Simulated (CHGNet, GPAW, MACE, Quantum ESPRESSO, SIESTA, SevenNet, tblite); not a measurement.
# Running void in BiTe (58 atoms) with SIESTA, part 2 of 3

Aim: run void in BiTe (58 atoms) in SIESTA and see how near its forces come to a plane-wave reference.

Program: SIESTA 5.4.2; the method stands at each step. Banners, paths, timers and routine set-up lines are dropped from the logs unmarked, and long logs keep their key lines alone; longer cuts are marked. The potentials were converted by us to PSML.

So far. Step 3 (PBE, TZP, shift 0.01 Ry, mesh 300 Ry): Against the first run (25 %), the force difference from the reference is 23 %, with 1276 basis functions against 1044: the larger basis brings the forces nearer. Step 3 (PBE, TZP, shift 0.01 Ry, mesh 300 Ry): The run ends at a pressure of 0.18 GPa, with forces up to 0.77 eV/Å.

## Step 4: PBE, SZP, shift 0.01 Ry, mesh 300 Ry

Method: Kohn-Sham DFT, PBE, PseudoDojo 0.4.1 norm-conserving pseudopotentials (converted to PSML), numerical atomic orbitals (SZP), diagonalisation.

Contents of input.fdf:

```
SystemLabel cell
NumberOfAtoms 58
NumberOfSpecies 2
%block ChemicalSpeciesLabel
  1 83 Bi
  2 52 Te
%endblock ChemicalSpeciesLabel
LatticeConstant 1.0 Ang
%block LatticeVectors
  12.94000 0.00000 0.00000
  0.00000 12.94000 0.00000
  0.00000 0.00000 12.94000
%endblock LatticeVectors
PAO.BasisSize SZP
PAO.EnergyShift 0.01 Ry
XC.Functional GGA
XC.Authors PBE
MeshCutoff 300 Ry
%block kgrid_Monkhorst_Pack
  1 0 0 0.0
  0 1 0 0.0
  0 0 1 0.0
%endblock kgrid_Monkhorst_Pack
SolutionMethod diagon
OccupationFunction FD
ElectronicTemperature 580 K
SCF.Mixer.Method Pulay
SCF.Mixer.Weight 0.05
SCF.Mixer.History 8
SCF.Mix Hamiltonian
MaxSCFIterations 300
SCF.DM.Tolerance 1e-04
SCF.H.Tolerance 1.0e-3 eV
WriteForces T
Write.HirshfeldPop T
Write.VoronoiPop T
Write.DM F
Write.H F
XML.Write F
AtomicCoordinatesFormat Fractional
%block AtomicCoordinatesAndAtomicSpecies
[... 58 atom lines left out: the same atoms as in the first run ...]
%endblock AtomicCoordinatesAndAtomicSpecies
```

Command:

```console
> OMP_NUM_THREADS=1 siesta < input.fdf > output.txt
```

The log of the run:

```text
Version         : 5.4.2
reinit: System Name:
reinit: System Label: cell
initatom: Reading input for the pseudopotentials and atomic orbitals ----------
Species number:   1 Atomic number:   83 Label: Bi
Species number:   2 Atomic number:   52 Label: Te
Ground state valence configuration (from tables):   6s02  6p03  6d00  5f00
Ground state valence configuration (from tables):   5s02  5p04  5d00  4f00
---- Processing specs for species: Bi
GGA--PBE XC_GGA_X_PBE--XC_GGA_C_PBE pb
Semicore shell(s) with 10 electrons included in the valence for Bi
[... lines left out ...]
stepf: Fermi-Dirac step function
        iscf     Eharris(eV)        E_KS(eV)     FreeEng(eV)     dDmax    Ef(eV) dHmax(eV)
[... lines left out ...]
SCF Convergence by DM+H criterion
[... lines left out ...]
SCF cycle converged after 23 iterations
[... lines left out ...]
   Max    0.748691
[... lines left out ...]
   Max    0.748691    constrained
Stress tensor Voigt[x,y,z,yz,xz,xy] (kbar):       -5.17      -11.04       -5.19        0.30       -0.21        0.53
[... lines left out ...]
siesta: FreeEng =   -147419.358161
[... lines left out ...]
siesta:   Exch.-corr. =  -36475.141253
siesta:  Ion-electron = -161301.232880
siesta:       Ion-ion =  -67834.623391
siesta:         Total = -147418.848644
siesta:         Fermi =      -3.481473
siesta: Stress tensor (static) (eV/Ang**3):
siesta:    -0.003225    0.000328   -0.000133
siesta:     0.000328   -0.006888    0.000185
siesta:    -0.000133    0.000185   -0.003238
siesta: Cell volume =       2166.720184 Ang**3
siesta: Pressure (static):
siesta:                Solid            Molecule  Units
siesta:           0.00004847         -0.00000197  Ry/Bohr**3
siesta:           0.00445011         -0.00018104  eV/Ang**3
siesta:           7.12986339         -0.29006586  kBar
    Orbital volume contribution        =          34.414522 eV
    (Free)E + p_basis*V_orbitals       =     -147384.943638 eV
    (Free)Eharris+ p_basis*V_orbitals  =     -147384.943637 eV
Hirshfeld Atomic Populations:
Atom #   charge [q] valence [e]  Species
     1     0.112859   14.887141  Bi
     2    -0.122150   16.122150  Te
     3     0.120605   14.879395  Bi
     4    -0.119856   16.119856  Te
     5     0.122456   14.877544  Bi
     6    -0.125242   16.125242  Te
[...]
--------------------
 Total    -0.000012
Voronoi Atomic Populations:
Atom #   charge [q] valence [e]  Species
[...]
55     0.195484   14.804516  Bi
    56    -0.144499   16.144499  Te
    57    -0.181065   16.181065  Te
    58     0.105983   14.894017  Bi
--------------------
 Total    -0.000011
```

Compared with the plane-wave run:

```
r.m.s. force component                  : 0.2061 eV/Å
r.m.s. difference of force components   : 68.77 meV/Å
longest difference of force vectors     : 223.6 meV/Å
force difference over r.m.s. force      : 29.85 %
slope of forces against the reference's : 0.8555
correlation of force components         : 0.9564
pressure                                : 0.713 GPa
pressure difference                     : 0.602 GPa
```

This is a coarse setting, run to see what it loses.

Against the first run (25 %), the force difference from the reference is 30 %, with 812 basis functions against 1044: the smaller basis costs accuracy.

## Step 5: PBE, DZ, shift 0.01 Ry, mesh 300 Ry

Method: Kohn-Sham DFT, PBE, PseudoDojo 0.4.1 norm-conserving pseudopotentials (converted to PSML), numerical atomic orbitals (DZ), diagonalisation.

Edit input.fdf of step 4 so:

```diff
@@ -13,3 +13,3 @@
 %endblock LatticeVectors
-PAO.BasisSize SZP
+PAO.BasisSize DZ
 PAO.EnergyShift 0.01 Ry
```

The log of the run:

```text
Version         : 5.4.2
reinit: System Name:
reinit: System Label: cell
initatom: Reading input for the pseudopotentials and atomic orbitals ----------
Species number:   1 Atomic number:   83 Label: Bi
Species number:   2 Atomic number:   52 Label: Te
Ground state valence configuration (from tables):   6s02  6p03  6d00  5f00
Ground state valence configuration (from tables):   5s02  5p04  5d00  4f00
---- Processing specs for species: Bi
GGA--PBE XC_GGA_X_PBE--XC_GGA_C_PBE pb
Semicore shell(s) with 10 electrons included in the valence for Bi
[... lines left out ...]
stepf: Fermi-Dirac step function
        iscf     Eharris(eV)        E_KS(eV)     FreeEng(eV)     dDmax    Ef(eV) dHmax(eV)
[... lines left out ...]
SCF Convergence by DM+H criterion
[... lines left out ...]
SCF cycle converged after 21 iterations
[... lines left out ...]
   Max    0.872838
[... lines left out ...]
   Max    0.872838    constrained
Stress tensor Voigt[x,y,z,yz,xz,xy] (kbar):       -2.48       -8.54       -2.38        0.63       -0.19        0.85
[... lines left out ...]
siesta: FreeEng =   -147371.576372
[... lines left out ...]
siesta:   Exch.-corr. =  -36635.556574
siesta:  Ion-electron = -162903.724659
siesta:       Ion-ion =  -67834.623391
siesta:         Total = -147371.048869
siesta:         Fermi =      -3.267866
siesta: Stress tensor (static) (eV/Ang**3):
siesta:    -0.001549    0.000528   -0.000121
siesta:     0.000528   -0.005332    0.000393
siesta:    -0.000121    0.000393   -0.001486
siesta: Cell volume =       2166.720184 Ang**3
siesta: Pressure (static):
siesta:                Solid            Molecule  Units
siesta:           0.00003037         -0.00002553  Ry/Bohr**3
siesta:           0.00278888         -0.00234446  eV/Ang**3
siesta:           4.46827963         -3.75623680  kBar
    Orbital volume contribution        =          28.357440 eV
    (Free)E + p_basis*V_orbitals       =     -147343.218932 eV
    (Free)Eharris+ p_basis*V_orbitals  =     -147343.218952 eV
Hirshfeld Atomic Populations:
Atom #   charge [q] valence [e]  Species
     1     0.105958   14.894042  Bi
     2    -0.118487   16.118487  Te
     3     0.117029   14.882971  Bi
     4    -0.117410   16.117410  Te
     5     0.116171   14.883829  Bi
     6    -0.122133   16.122133  Te
[...]
--------------------
 Total    -0.000017
Voronoi Atomic Populations:
Atom #   charge [q] valence [e]  Species
[...]
55     0.186475   14.813525  Bi
    56    -0.144269   16.144269  Te
    57    -0.181335   16.181335  Te
    58     0.109321   14.890679  Bi
--------------------
 Total    -0.000016
```

Compared with the plane-wave run:

- r.m.s. force component: 0.2276 eV/Å
- r.m.s. difference of force components: 69.15 meV/Å
- longest difference of force vectors: 246.4 meV/Å
- force difference over r.m.s. force: 30.02 %
- slope of forces against the reference's: 0.9432
- correlation of force components: 0.9545
- pressure: 0.4468 GPa
- pressure difference: 0.3358 GPa

This is a coarse setting, run to see what it loses.

Against the first run (25 %), the force difference from the reference is 30 %, with 754 basis functions against 1044: the smaller basis costs accuracy.

## Step 6: PBEsol, DZP, shift 0.01 Ry, mesh 300 Ry

Method: Kohn-Sham DFT, PBEsol, PseudoDojo 0.4.1 norm-conserving pseudopotentials (converted to PSML), numerical atomic orbitals (DZP), diagonalisation.

The pseudopotential files are exchanged too: the .psml files are now those for PBEsol.

Edit input.fdf of step 5 so:

```diff
@@ -13,6 +13,6 @@
 %endblock LatticeVectors
-PAO.BasisSize DZ
+PAO.BasisSize DZP
 PAO.EnergyShift 0.01 Ry
 XC.Functional GGA
-XC.Authors PBE
+XC.Authors PBEsol
 MeshCutoff 300 Ry
```

The log of the run:

```text
Version         : 5.4.2
reinit: System Name:
reinit: System Label: cell
initatom: Reading input for the pseudopotentials and atomic orbitals ----------
Species number:   1 Atomic number:   83 Label: Bi
Species number:   2 Atomic number:   52 Label: Te
Ground state valence configuration (from tables):   6s02  6p03  6d00  5f00
[... lines left out ...]
        iscf     Eharris(eV)        E_KS(eV)     FreeEng(eV)     dDmax    Ef(eV) dHmax(eV)
[... lines left out ...]
SCF Convergence by DM+H criterion
[... lines left out ...]
SCF cycle converged after 24 iterations
[... lines left out ...]
   Max    0.828657
[... lines left out ...]
   Max    0.828657    constrained
Stress tensor Voigt[x,y,z,yz,xz,xy] (kbar):       18.31       12.80       18.28        0.28       -0.33        0.51
[... lines left out ...]
siesta: FreeEng =   -147186.646622
[... lines left out ...]
siesta:         Fermi =      -3.597393
[... lines left out ...]
siesta:          -0.00011192         -0.00016955  Ry/Bohr**3
siesta:          -0.01027623         -0.01556693  eV/Ang**3
siesta:         -16.46432917        -24.94097935  kBar
    Orbital volume contribution        =          41.269283 eV
    (Free)E + p_basis*V_orbitals       =     -147145.377339 eV
    (Free)Eharris+ p_basis*V_orbitals  =     -147145.377335 eV
Hirshfeld Atomic Populations:
Atom #   charge [q] valence [e]  Species
     1     0.098942   14.901058  Bi
     2    -0.108165   16.108165  Te
     3     0.106385   14.893615  Bi
     4    -0.105919   16.105919  Te
     5     0.108888   14.891112  Bi
     6    -0.111333   16.111333  Te
[...]
--------------------
 Total    -0.000025
Voronoi Atomic Populations:
Atom #   charge [q] valence [e]  Species
[...]
55     0.175685   14.824315  Bi
    56    -0.131381   16.131381  Te
    57    -0.172445   16.172445  Te
    58     0.098897   14.901103  Bi
--------------------
 Total    -0.000025
```

Compared with the plane-wave run:

- r.m.s. force component: 0.2303 eV/Å
- r.m.s. difference of force components: 29.89 meV/Å
- longest difference of force vectors: 105.1 meV/Å
- force difference over r.m.s. force: 12.98 %
- slope of forces against the reference's: 0.9913
- correlation of force components: 0.9916
- pressure: -1.646 GPa
- pressure difference: -1.757 GPa

Against the first run (25 %), the force difference from the reference is 13 %; another functional landing nearer a PBE reference means that errors partly cancel.

## Step 7: Relaxation (PBE, DZ, shift 0.02 Ry, mesh 250 Ry)

Method: Kohn-Sham DFT, PBE, PseudoDojo 0.4.1 norm-conserving pseudopotentials (converted to PSML), numerical atomic orbitals (DZ), diagonalisation.

The pseudopotential files are exchanged too: the .psml files are now those for PBE.

Edit input.fdf of step 6 so:

```diff
@@ -13,7 +13,7 @@
 %endblock LatticeVectors
-PAO.BasisSize DZP
-PAO.EnergyShift 0.01 Ry
+PAO.BasisSize DZ
+PAO.EnergyShift 0.02 Ry
 XC.Functional GGA
-XC.Authors PBEsol
-MeshCutoff 300 Ry
+XC.Authors PBE
+MeshCutoff 250 Ry
 %block kgrid_Monkhorst_Pack
@@ -30,8 +30,11 @@
 SCF.Mix Hamiltonian
-MaxSCFIterations 300
+MaxSCFIterations 200
 SCF.DM.Tolerance 1e-04
 SCF.H.Tolerance 1.0e-3 eV
+MD.TypeOfRun Broyden
+MD.Steps 32
+MD.MaxForceTol 0.05 eV/Ang
+WriteCoorStep T
+WriteMDHistory T
 WriteForces T
-Write.HirshfeldPop T
-Write.VoronoiPop T
 Write.DM F
```

Command:

```console
> OMP_NUM_THREADS=1 mpirun -np 4 siesta < input.fdf > output.txt
```

The log of the run:

```text
Version         : 5.4.2
reinit: System Name:
reinit: System Label: cell
initatom: Reading input for the pseudopotentials and atomic orbitals ----------
Species number:   1 Atomic number:   83 Label: Bi
Species number:   2 Atomic number:   52 Label: Te
Ground state valence configuration (from tables):   6s02  6p03  6d00  5f00
Ground state valence configuration (from tables):   5s02  5p04  5d00  4f00
---- Processing specs for species: Bi
GGA--PBE XC_GGA_X_PBE--XC_GGA_C_PBE pb
Semicore shell(s) with 10 electrons included in the valence for Bi
---- Processing specs for species: Te
GGA--PBE XC_GGA_X_PBE--XC_GGA_C_PBE pb
Semicore shell(s) with 10 electrons included in the valence for Te
Semicore shell(s): 5d
Semicore shell(s): 4d
Bi pseudopotential only contains V_ls up to l=2 -- lmxkb reset.
Te pseudopotential only contains V_ls up to l=2 -- lmxkb reset.
Using PAO.SplitTailNorm
%block ChemicalSpeciesLabel
    1   83 Bi                      # Species index, atomic number, species label
    2   52 Te                      # Species index, atomic number, species label
[... lines left out ...]
SCF Convergence by DM+H criterion
[... lines left out ...]
SCF cycle converged after 11 iterations
[... lines left out ...]
   Max    0.191543
[...]
Max    0.191543    constrained
Stress tensor Voigt[x,y,z,yz,xz,xy] (kbar):       10.55        7.84        8.88       -0.32       -0.66        0.17
[...]
iscf     Eharris(eV)        E_KS(eV)     FreeEng(eV)     dDmax    Ef(eV) dHmax(eV)
[...]
SCF Convergence by DM+H criterion
[... lines left out ...]
SCF cycle converged after 12 iterations
[... lines left out ...]
siesta: E_KS(eV) =          -147259.0565
siesta: Atomic forces (eV/Ang):
[...]
57   -0.037218    0.080204   -0.045690
    58   -0.022905   -0.051597    0.078709
[...]
Tot    0.013466   -0.009875    0.003486
----------------------------------------
   Max    0.191072
   Res    0.060505    sqrt( Sum f_i^2 / 3N )
----------------------------------------
   Max    0.191072    constrained
Stress tensor Voigt[x,y,z,yz,xz,xy] (kbar):       10.77        7.92        9.10       -0.32       -0.62        0.19
(Free)E + p*V (eV/cell)  -147272.1569
Target enthalpy (eV/cell)  -147259.6312
outcoor: Final (unrelaxed) atomic coordinates (fractional):
   -0.00206570    0.99261819    0.99363185   1       1  Bi
    0.24721514    0.99452866    0.99539751   2       2  Te
    0.99985487    0.26079367    0.26235877   1       3  Bi
    0.25168852    0.26058097    0.24915663   2       4  Te
    0.25379404    1.00328718    0.25732480   1       5  Bi
   -0.00376586    1.00043716    0.24379531   2       6  Te
[...]
0.75476903    0.75440130   -0.00032335   1      55  Bi
    0.49426926    0.74786237    1.01189347   2      56  Te
    0.76081551    0.75797063    0.76359995   2      57  Te
    0.76064041    0.49730837    0.76347921   1      58  Bi
siesta: Program's energy decomposition (eV):
siesta: Ebs     =    -20348.319409
siesta: Eions   =    161058.624560
siesta: Ena     =      8653.956150
siesta: Ekin    =     77599.747975
siesta: Enl     =    -36020.230679
siesta: DEna    =       318.861066
siesta: DUscf   =         8.675340
siesta: Ex      =    -34593.200724
siesta: Ec      =     -2168.241018
siesta: Exc     =    -36761.441742
siesta: Eharris =   -147259.056455
siesta: Etot    =   -147259.056450
siesta: FreeEng =   -147259.631157
siesta: Final energy (eV):
siesta:  Band Struct. =  -20348.319409
siesta:       Kinetic =   77599.747975
siesta:       Hartree =   46181.509636
siesta:         Exch. =  -34593.200724
siesta:         Corr. =   -2168.241018
siesta:   Exch.-corr. =  -36761.441742
siesta:  Ion-electron = -168302.100673
siesta:       Ion-ion =  -65976.771646
siesta:         Total = -147259.056450
siesta:         Fermi =      -2.412734
siesta: Stress tensor (static) (eV/Ang**3):
siesta:     0.006723    0.000121   -0.000387
siesta:     0.000121    0.004942   -0.000199
siesta:    -0.000387   -0.000199    0.005677
siesta: Cell volume =       2166.720184 Ang**3
siesta: Pressure (static):
siesta:                Solid            Molecule  Units
siesta:          -0.00006296         -0.00006532  Ry/Bohr**3
siesta:          -0.00578095         -0.00599720  eV/Ang**3
siesta:          -9.26210241         -9.60857768  kBar
    Orbital volume contribution        =          22.486241 eV
    (Free)E + p_basis*V_orbitals       =     -147237.144916 eV
    (Free)Eharris+ p_basis*V_orbitals  =     -147237.144920 eV
```

This basis is small, and its forces lie far from plane-wave PBE, so path and final geometry are those of the cheap level.

The walk was cut short by its limit; what follows describes the steps that were made.

(Part 2 of 3 ends here.)

[Also dropped from logs without a mark: logging warnings of Python, and SIESTA's first energy breakdown and zero terms.]

[Logs are printed without paths, hosts, clocks, repeated set-up lines and the standing remarks that a program may print on its own settings, such as how far it seeks lower states.]

[Hosts, paths, dates, database ids (printed as entryN), source tags and the programs' standing remarks are cut or masked in the printed files.]

[This study's Quantum ESPRESSO runs used version 7.5.]
